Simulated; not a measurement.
**hypothetical Gd2SbTe2: which magnetic order is lowest**

Wanted: the moments of hypothetical Gd2SbTe2 and the energy of each order that was tried.

Calculated with an electronic-structure code; PBE with U = 6 eV on Gd f; plane-wave spin-polarised DFT, collinear, default PAW files, relaxation of atoms and cell.

### Step 1. The starting structure

Symmetry: I4/mmm, No. 139, tetragonal system. Conventional cell: a = 4.097 Å, b = 4.097 Å, c = 14.274 Å, α = 90.00°, β = 90.00°, γ = 90.00°. Nearest to Gd lie 4 Te at 2.37 Å. Nearest to Sb lie 8 Gd at 3.75 Å. Te has 4 Gd at 2.37 Å and 4 Te at 2.90 Å nearest. invented: Gd2BiO2 (I4/mmm) with Sb for Bi, Te for O. Farther neighbours and most contacts between anions are not listed.

Coordinates:

```cif
data_structure
_symmetry_space_group_name_H-M 'I4/mmm'
_symmetry_Int_Tables_number 139
_cell_length_a 4.0966
_cell_length_b 4.0966
_cell_length_c 14.2736
_cell_angle_alpha 90.000
_cell_angle_beta 90.000
_cell_angle_gamma 90.000
_cell_volume 239.55
loop_
_atom_site_label
_atom_site_type_symbol
_atom_site_symmetry_multiplicity
_atom_site_Wyckoff_symbol
_atom_site_fract_x
_atom_site_fract_y
_atom_site_fract_z
_atom_site_occupancy
Gd1 Gd 4 e 0.50000 0.50000 0.16637 1
Sb1 Sb 2 a 0.00000 0.00000 0.00000 1
Te1 Te 4 d 0.00000 0.50000 0.25000 1
```

### Step 2. A first, coarse relaxation

Cell and atoms are relaxed together, until forces and stress fall under their thresholds.

Contents of input.yaml:

```yaml
crystal:
  lattice:
    - [-2.048314, 2.048314, 7.136814]
    - [2.048314, -2.048314, 7.136814]
    - [2.048314, 2.048314, -7.136814]
  atoms:
    - { symbol: Gd, position: [0.66636983, 0.66636983, 0.0], spin: 7.0 }
    - { symbol: Gd, position: [0.33363017, 0.33363017, 0.0], spin: 7.0 }
    - { symbol: Sb, position: [0.0, 0.0, 0.0] }
    - { symbol: Te, position: [0.75, 0.25, 0.5] }
    - { symbol: Te, position: [0.25, 0.75, 0.5] }
magnetization:
  spin_polarized: true
kpoints:
  mp_grid: { grid: [6, 6, 6] }
hamiltonian:
  xc: pbe
  hubbard: { sites: [{ species: Gd, l: f, u_eff: 6.0 }] }
scf:
  occupations: { method: fermi_dirac, width: 0.1 }
  lower_state_search: "off"
relax:
  adjacent_minimum: "off"
  f_tol: 0.05
  max_steps: 40
  cell: { stress_tol: 0.5 }
```

Started as:

```bash
dft run input.yaml --threads 2 --pin off --max-ram 5120MiB --backend cpu --events-out ev --progress --plain --runs-dir out
```

Numbers of over 12 decimals in the logs are rounded to 6 here.

What it wrote:

```text
basis.fft_grid_basis auto: the FFT boxes are laid along the combinations [[1, 0, 1], [0, 1, 1], [0, 0, 1]] of the cell's own vectors, 4.097, 4.097 and 7.702 Å long. The dense box has 30×30×54 points. Along the cell's own vectors, as sized, it would have 54×54×54, 3.24 times as many. Of the 16 symmetry operations that the crystal satisfies within crystal.symmetry.tolerance (time reversal apart; of a slab, those that k [...]
Gd: projections on atomic orbitals take those of the free atom [Kr 4d10] 4f7 5s2 5p6 5d1 6s2, of charge +0.00 (hamiltonian.pseudopotentials.projection_atoms); the dataset's partial waves leave at most 2.5e-4 of an orbital's norm unspanned inside its sphere
Sb: projections on atomic orbitals take those of the free atom [Kr] 4d10 5s2 5p3, of charge +0.00 (hamiltonian.pseudopotentials.projection_atoms); the dataset's partial waves leave at most 3.6e-6 of an orbital's norm unspanned inside its sphere
Te: projections on atomic orbitals take those of the free atom [Kr] 4d10 5s2 5p4, of charge +0.00 (hamiltonian.pseudopotentials.projection_atoms); the dataset's partial waves leave at most 7.8e-6 of an orbital's norm unspanned inside its sphere
Engine: dft, aarch64-unknown-linux-gnu
Pseudopotentials: kind: paw
Pseudopotential: Gd, paw, valence charge 18, recommended cutoff 420 eV (normal), Gd.paw
Pseudopotential: Sb, paw, valence charge 15, recommended cutoff 420 eV (normal), Sb.paw
Pseudopotential: Te, paw, valence charge 16, recommended cutoff 420 eV (normal), Te.paw
Functional definition: PBE
  parameter kappa = 0.804
  parameter beta = 0.066725
  exchange = pbe_x(kappa = kappa, mu = beta*pi^2/3)
  correlation = pbe_c(beta = beta)
Crystal: 5 atoms, lattice volume = 119.773 Å³
Basis set: ecut = 420 eV, 2315 PW (Γ), FFT grids on a1+a3, a2+a3, a3, exchange–correlation on 60×60×108 points (8 copies of the dense FFT grid, shifted against one another)
Bands: 59, of which v1, the nominal top of the filled ones, is band 42 counted from 1 (41 counted from 0)
Symmetry: 16 space group operations
Space group: I4/mmm (ITA 139), of the structure as read, at distance tolerance 4.9e-5 Å
Magnetic group: BNS 139.531 (UNI 1191), of the structure as read, at distance tolerance 4.9e-5 Å
k-points: 30 of 216
Non-local potential: Gd, projectors of the file, l = 0: 3, l = 1: 2, l = 2: 2, l = 3: 3
Non-local potential: Sb, projectors of the file, l = 0: 2, l = 1: 2, l = 2: 2, l = 3: 2
Non-local potential: Te, projectors of the file, l = 0: 2, l = 1: 2, l = 2: 2, l = 3: 2
PAW form: soft (Blöchl's): semilocal exchange-correlation on the pseudo side does not see the compensation charge
PAW one-centre angular grid: Gd, 590 points (default); XC on 64 Gauss nodes
PAW one-centre angular grid: Sb, 590 points (default); XC on 64 Gauss nodes
PAW one-centre angular grid: Te, 590 points (default); XC on 64 Gauss nodes
Initial density: superposition of atomic densities (chi_scale 0.1, normalization cell, long waves kept (reshape's long-wave potential 0.00 eV rms))
Starting moments: Σ|m| = 14 μB on 2 of 5 sites
Initial wavefunctions: pseudopotential atomic-orbital guess
Functional: x = pbe(κ = 0.804, μ = 0.219515), c = pbe(β = 0.066725)
SCF iter   1: F=—  HF=-39089.934222 eV  |F-HF|=—  |Δ(HF+E_count)|=         —  Δρ=2.13e-1 (↑1.70e-1 ↓2.13e-1)  dr2=1.54e1  dr2_m=3.94e1  M=15.432 μB ∫|m|=15.684 μB  β_m=1.00  ethr=3.10e-3  ⟨swp⟩=6.9  Hψ=14848  notcnv=0  defer=5
preconditioner: auto → Kerker (q_TF=auto, 2.567 Å⁻¹)  [metal: Δε(μ)=0.004 eV  Ē_g=15.792 eV  σ=0.100 eV  W_gap=0.01  n_scr=32 (ndim 8)  ℏωp=26.1 eV  f_vac=0.000  D(μ)=4.75/eV (n_scr^D=34)]
spin=Collinear: Kerker preconditioning applied to the charge; magnetization (m = ρ↑ − ρ↓) channel mixes plain (no charge-response kernel on spin).
[...]
relax step   6: F+E_penalty+E_count = -39112.44296165 eV  Δ(F+E_penalty+E_count) = -1.854e-1 eV  max|allowed force component| = 6.184e-2 eV/Å  Δτ_max = 0.0928 Å  P = +1.684 GPa  Ω = 148.953 Å³  energy of the carried Pulay correction = -1.093e-2 eV  (9 SCF iters, dr2 threshold 5.00e-7 eV, accepted)
relax step   8: F+E_penalty+E_count = -39112.46289965 eV  Δ(F+E_penalty+E_count) = -2.771e-3 eV  max|allowed force component| = 9.825e-3 eV/Å  Δτ_max = 0.0001 Å  P = +0.099 GPa  Ω = 152.800 Å³  energy of the carried Pulay correction = -1.220e-2 eV  (6 SCF iters, dr2 threshold 5.00e-7 eV, accepted)
relax step  10: F+E_penalty+E_count = -39112.49264210 eV  Δ(F+E_penalty+E_count) = -1.971e-3 eV  max|allowed force component| = 1.132e-3 eV/Å  Δτ_max = 0.0040 Å  P = +0.055 GPa  Ω = 154.077 Å³  energy of the carried Pulay correction = -2.663e-4 eV  (7 SCF iters, dr2 threshold 5.00e-7 eV, accepted)
relax step  11: F+E_penalty+E_count = -39112.49289691 eV  Δ(F+E_penalty+E_count) = -2.548e-4 eV  max|allowed force component| = 1.267e-3 eV/Å  Δτ_max = 0.0000 Å  P = +0.052 GPa  Ω = 154.077 Å³  stress off target by 6.57e-2 GPa  SCF on the basis re-selected at this cell (its energy is not comparable with the rows above)  (5 SCF iters)
basis re-selected at this cell: Δ(F+E_penalty+E_count) = -2.548e-4 eV, ΔP = -0.002 GPa vs the last step (what re-selecting the basis moved, of the pressure what is left beyond the Pulay correction that the steps carried, after the strain that the cell walked since its last selection, with what the two solves' SCF thresholds leave and, on support functions, any second-order correction that the steps lacked; it is no m [...]
SCF converged after 5 iterations
Magnetization: 14.6793 μB (48.8397 up, 34.1603 down)
Absolute magnetization: 15.2002 μB (∫|ρ↑−ρ↓|, with the PAW one-centre terms)
Spin contamination: 0.1033 ħ² per cell (⟨S²⟩ above its minimum at these occupations)
Per-site moments (μB) at R_I (Å): [(7.246316, 1.306072), (7.246316, 1.306072), (-0.128601, 1.463048), (-0.046221, 1.294329), (-0.046221, 1.294329)]
Free energy (F): -39112.492897 eV
Harris-Foulkes:  -39112.492897 eV  (|F-HF|=3.64e-10)
Internal energy: -39112.433468 eV  (E = F + TS)
E sigma→0 (E₀):  -39112.463183 eV
Entropy (-TS):   -0.059429 eV (-11.886 meV/atom)
Fermi energy:    11.682574 eV
--- Per-component energies (eV) ---
  E_band       = -752.134408
  E_kinetic    = 1377.905472
  E_local      = -8326.486545  (includes V_loc(G=0)·N_el)
  E_nonlocal   = 313.070985
  E_hartree    = 4099.332118
  E_xc         = -856.573251
  E_vxc        = -814.434627  (∫ρ·V_xc dr)
  E_hubbard    = 0.148815  (on-site DFT+U / exact-exchange correction)
  E_vhub       = -41.820829  (the Hubbard potential's part of the band-sum identity)
  E_paw        = -26796.300331  (= ΣΔE_a)
  E_vpaw       = -1459.032537  (= ΣTr[D̂ρ^β])
  E_aug_tail   = -0.000370  (compensation charges beyond the density's cutoff)
  E_ewald      = -8923.530360
  E_smearing   = -0.059429  (= −TS)
  E_closure    = -0.000000  (closes the sum)
  Σ components = -39112.492897   (vs F -39112.492897, Δ=0.00e0)
--- Forces (eV/Å), atoms counted from 1 ---
  atom   1  Gd     0.00000000    -0.00000000     0.00126723
  atom   2  Gd    -0.00000000    -0.00000000    -0.00126723
  atom   3  Sb     0.00000000     0.00000000     0.00000000
  atom   4  Te     0.00000000     0.00000000     0.00000000
  atom   5  Te     0.00000000     0.00000000     0.00000000
  max |Σ_I F_I| component: 1.30e-18 eV/Å
--- Stress (GPa, compression-positive) ---
        0.065681       0.000000       0.000000
        0.000000       0.065681       0.000000
        0.000000       0.000000       0.026105
  P = ⅓ Tr σ = 0.0525 GPa (0.525 kbar)
Occupation matrices written to <dir>
--- Relaxed structure (9 steps of the walk, 9 accepted, 2 SCFs on fresh bases) ---
  F+E_penalty+E_count = -39112.49289691 eV   max|allowed force component| = 1.267e-3 eV/Å   (the final SCF, on the basis selected at the relaxed cell)
  cell:  # Å, volume = 154.0766 Å³
    - [-2.218736, 2.218736, 7.824662]
    - [2.218736, -2.218736, 7.824662]
    - [2.218736, 2.218736, -7.824662]
  atoms:
    - { symbol: Gd, position: [0.605660, 0.605660, 0] }
    - { symbol: Gd, position: [0.394340, 0.394340, 0] }
    - { symbol: Sb, position: [-2.3334425374372015e-18, -2.3334425374372015e-18, 0] }
    - { symbol: Te, position: [0.750000, 0.250000, 0.500000] }
    - { symbol: Te, position: [0.250000, 0.750000, 0.500000] }
```

Run time: 3.7 min. Hardware: 2 threads of Arm Neoverse V1, shared host; peak memory 0.9 GiB; 7.1 min of CPU time.

Step by step:

| step | energy less that of the first step (eV) | largest force component (eV/Å) | pressure (GPa) | volume (Å³) |
| --- | --- | --- | --- | --- |
| 1 | 0.0000 | 17.8640 | 79.58 | 119.77 |
| 2 | -9.8357 | 11.6506 | 45.31 | 129.83 |
| 3 | -15.1969 | 7.1513 | 24.20 | 137.55 |
| 4 | -18.0254 | 3.8784 | 11.03 | 143.32 |
| 5 | -19.2145 | 1.2989 | 4.21 | 146.13 |
| 6 | -19.3999 | 0.0618 | 1.68 | 148.95 |
| 7 | -19.4171 | 0.0347 | 0.50 | 151.76 |
| 8 | -19.4198 | 0.0098 | 0.10 | 152.80 |
| 9* | -19.4476 | 0.0077 | 0.46 | 152.80 |
| 10 | -19.4496 | 0.0011 | 0.05 | 154.08 |
| 11* | -19.4498 | 0.0013 | 0.05 | 154.08 |

Relaxation steps marked * repeat the geometry before them on a plane-wave basis chosen anew for their cell, so energy and pressure can jump there.

The run keeps the 16 symmetry operations that it works with, so distortions that break them were not tested.

| conventional cell, symmetrised | before | after | change |
| --- | --- | --- | --- |
| a (Å) | 4.097 | 4.437 | +8.3 % |
| b (Å) | 4.097 | 4.437 | +8.3 % |
| c (Å) | 14.274 | 15.649 | +9.6 % |
| volume (Å³/atom) | 23.95 | 30.82 | +28.6 % |

The atoms that moved most (Å, as changes of fractional coordinates times the final cell):

| atom | dx | dy | dz | length |
| --- | --- | --- | --- | --- |
| Gd1 | 0.000 | 0.000 | -0.950 | 0.950 |
| Gd2 | 0.000 | 0.000 | 0.950 | 0.950 |

The relaxed structure:

```xyz
5
Lattice="-2.2187 2.2187 7.8247 2.2187 -2.2187 7.8247 2.2187 2.2187 -7.8247" Properties=species:S:1:pos:R:3 pbc="T T T"
Gd    0.0000    0.0000    9.4782
Gd    0.0000    0.0000    6.1712
Sb    0.0000    0.0000    0.0000
Te    0.0000    2.2187    3.9123
Te    2.2187    0.0000    3.9123
```

The relaxation ends with a largest force component of 0.0013 eV/Å and a pressure of 0.05 GPa.

### Step 3. Relaxation

This relaxation starts from the cell in which the run before ended, with a plane-wave basis chosen for that cell.

input.yaml, the sections that differ from step 2:

```yaml
crystal:
  lattice:
    - [-2.2187358, 2.2187358, 7.8246619]
    - [2.2187358, -2.2187358, 7.8246619]
    - [2.2187358, 2.2187358, -7.8246619]
  atoms:
    - { symbol: Gd, position: [0.60566027, 0.60566027, 0.0], spin: 7.0 }
    - { symbol: Gd, position: [0.39433973, 0.39433973, 0.0], spin: 7.0 }
    - { symbol: Sb, position: [0.0, 0.0, 0.0] }
    - { symbol: Te, position: [0.75, 0.25, 0.5] }
    - { symbol: Te, position: [0.25, 0.75, 0.5] }
kpoints:
  mp_grid: { grid: [10, 10, 10] }
relax:
  adjacent_minimum: "off"
  f_tol: 0.01
  max_steps: 60
  cell: {}
# magnetization, hamiltonian, scf: as in step 2
```

What it wrote:

```text
[...]
Crystal: 5 atoms, lattice volume = 154.077 Å³
Basis set: ecut = 420 eV, 3027 PW (Γ), FFT grids on a1+a3, a2+a3, a3, exchange–correlation on 60×60×120 points (8 copies of the dense FFT grid, shifted against one another)
Bands: 59, of which v1, the nominal top of the filled ones, is band 42 counted from 1 (41 counted from 0)
Symmetry: 16 space group operations
[...]
k-points: 102 of 1000
[...]
Starting moments: Σ|m| = 14 μB on 2 of 5 sites
[...]
SCF iter   1: F=—  HF=-39108.171541 eV  |F-HF|=—  |Δ(HF+E_count)|=         —  Δρ=1.94e-1 (↑1.60e-1 ↓1.94e-1)  dr2=9.44e0  dr2_m=4.38e1  M=15.374 μB ∫|m|=16.105 μB  β_m=1.00  ethr=3.10e-3  ⟨swp⟩=6.1  Hψ=44185  notcnv=0
[...]
SCF iter  15: F=-39112.501468 eV  HF=-39112.501468 eV  |F-HF|=2.76e-8  |Δ(HF+E_count)|=   2.53e-8  Δρ=2.29e-6 (↑2.09e-6 ↓2.29e-6)  dr2=4.47e-8  dr2_m=2.39e-9  M=14.668 μB ∫|m|=15.202 μB  ethr=1.20e-10  ⟨swp⟩=3.0  Hψ=47448  notcnv=0
SCF 1 converged in 15 iterations: F = -39112.501468 eV  dr2 = 4.47e-8
[...]
relax step   1: F+E_penalty+E_count = -39112.50146808 eV  Δ(F+E_penalty+E_count) = +0.000e0 eV  max|allowed force component| = 3.061e-2 eV/Å  Δτ_max = 0.0000 Å  P = -0.001 GPa  Ω = 154.077 Å³  (15 SCF iters, dr2 threshold 1.00e-7 eV, accepted)
[...]
relax step   2: F+E_penalty+E_count = -39112.50182374 eV  Δ(F+E_penalty+E_count) = -3.557e-4 eV  max|allowed force component| = 9.929e-3 eV/Å  Δτ_max = 0.0057 Å  P = -0.030 GPa  Ω = 154.027 Å³  energy of the carried Pulay correction = +9.778e-6 eV  (7 SCF iters, dr2 threshold 5.86e-8 eV, accepted)
[...]
relax step   3: F+E_penalty+E_count = -39112.50180809 eV  Δ(F+E_penalty+E_count) = +1.565e-5 eV  max|allowed force component| = 9.913e-3 eV/Å  Δτ_max = 0.0000 Å  P = -0.029 GPa  Ω = 154.027 Å³  stress off target by 3.18e-2 GPa  SCF on the basis re-selected at this cell (its energy is not comparable with the rows above)  (7 SCF iters)
basis re-selected at this cell: Δ(F+E_penalty+E_count) = +1.565e-5 eV, ΔP = +0.000 GPa vs the last step (what re-selecting the basis moved, of the pressure what is left beyond the Pulay correction that the steps carried, after the strain that the cell walked since its last selection, with what the two solves' SCF thresholds leave and, on support functions, any second-order correction that the steps lacked; it is no m [...]
SCF converged after 7 iterations
Magnetization: 14.6811 μB (48.8405 up, 34.1595 down)
Absolute magnetization: 15.2133 μB (∫|ρ↑−ρ↓|, with the PAW one-centre terms)
[...]
Per-site moments (μB) at R_I (Å): [(7.250242, 1.308386), (7.250242, 1.308386), (-0.128123, 1.461231), (-0.049261, 1.292762), (-0.049261, 1.292762)]
Free energy (F): -39112.501808 eV
[...]
Internal energy: -39112.442922 eV  (E = F + TS)
E sigma→0 (E₀):  -39112.472365 eV
Entropy (-TS):   -0.058886 eV (-11.777 meV/atom)
Fermi energy:    11.730195 eV
[...]
--- Forces (eV/Å), atoms counted from 1 ---
  atom   1  Gd     0.00000000     0.00000000     0.00991329
  atom   2  Gd     0.00000000     0.00000000    -0.00991329
  atom   3  Sb    -0.00000000     0.00000000    -0.00000000
  atom   4  Te     0.00000000     0.00000000     0.00000000
  atom   5  Te     0.00000000    -0.00000000     0.00000000
  max |Σ_I F_I| component: 2.71e-18 eV/Å
--- Stress (GPa, compression-positive) ---
       -0.031767      -0.000000       0.000000
       -0.000000      -0.031767       0.000000
        0.000000       0.000000      -0.024782
  P = ⅓ Tr σ = -0.0294 GPa (-0.294 kbar)
Occupation matrices written to <dir>
--- Relaxed structure (2 steps of the walk, 2 accepted, 1 SCFs on fresh bases) ---
[...]
cell:  # Å, volume = 154.0274 Å³
    - [-2.216050, 2.216050, 7.841136]
    - [2.216050, -2.216050, 7.841136]
    - [2.216050, 2.216050, -7.841136]
  atoms:
    - { symbol: Gd, position: [0.605295, 0.605295, 0] }
    - { symbol: Gd, position: [0.394705, 0.394705, 0] }
    - { symbol: Sb, position: [0, 0, 0] }
    - { symbol: Te, position: [0.750000, 0.250000, 0.500000] }
    - { symbol: Te, position: [0.250000, 0.750000, 0.500000] }
```

Run time: 4.2 min. Hardware: 2 threads; peak memory 1.9 GiB; 8.1 min of CPU time.

The steps of the relaxation:

| step | energy less that of the first step (eV) | largest force component (eV/Å) | pressure (GPa) | volume (Å³) |
| --- | --- | --- | --- | --- |
| 1 | 0.0000 | 0.0306 | 0.00 | 154.08 |
| 2 | -0.0004 | 0.0099 | -0.03 | 154.03 |
| 3* | -0.0003 | 0.0099 | -0.03 | 154.03 |

Relaxation steps marked * repeat the geometry before them on a plane-wave basis chosen anew for their cell, so energy and pressure can jump there.

The run keeps the 16 symmetry operations that it works with, so distortions that break them were not tested.

| conventional cell, symmetrised | before | after | change |
| --- | --- | --- | --- |
| a (Å) | 4.437 | 4.432 | -0.1 % |
| b (Å) | 4.437 | 4.432 | -0.1 % |
| c (Å) | 15.649 | 15.682 | +0.2 % |
| volume (Å³/atom) | 30.82 | 30.81 | -0.0 % |

The relaxed structure:

```cif
data_structure
_symmetry_space_group_name_H-M 'P 1'
_symmetry_Int_Tables_number 1
_cell_length_a 8.4442
_cell_length_b 8.4442
_cell_length_c 8.4442
_cell_angle_alpha 149.571
_cell_angle_beta 149.571
_cell_angle_gamma 43.571
_cell_volume 154.03
loop_
_atom_site_label
_atom_site_type_symbol
_atom_site_fract_x
_atom_site_fract_y
_atom_site_fract_z
_atom_site_occupancy
Gd1 Gd 0.60530 0.60530 0.00000 1
Gd2 Gd 0.39470 0.39470 0.00000 1
Sb3 Sb 0.00000 0.00000 0.00000 1
Te4 Te 0.75000 0.25000 0.50000 1
Te5 Te 0.25000 0.75000 0.50000 1
```

The cell shrank by 0.0 % in volume. First to last step the energy falls by 0.000 eV, across changes of basis; the largest move, 0.006 Å, is that of Gd1 and 1 other atom alike.

(Continued in part 2 of 2.)

[Logs and program files are shortened in this print: banners, set-up blocks, solver, clock and traceback lines can be left out without a mark of their own.]

[Logs are printed without paths, hosts, clocks, repeated set-up lines and the standing remarks that a program may print on its own settings, such as how far it seeks lower states.]

[Hosts, paths, dates, database ids (printed as entryN), source tags and the programs' standing remarks are cut or masked in the printed files.]

[Where a cell is said to come from a database of computed structures, the database is the Materials Project.]
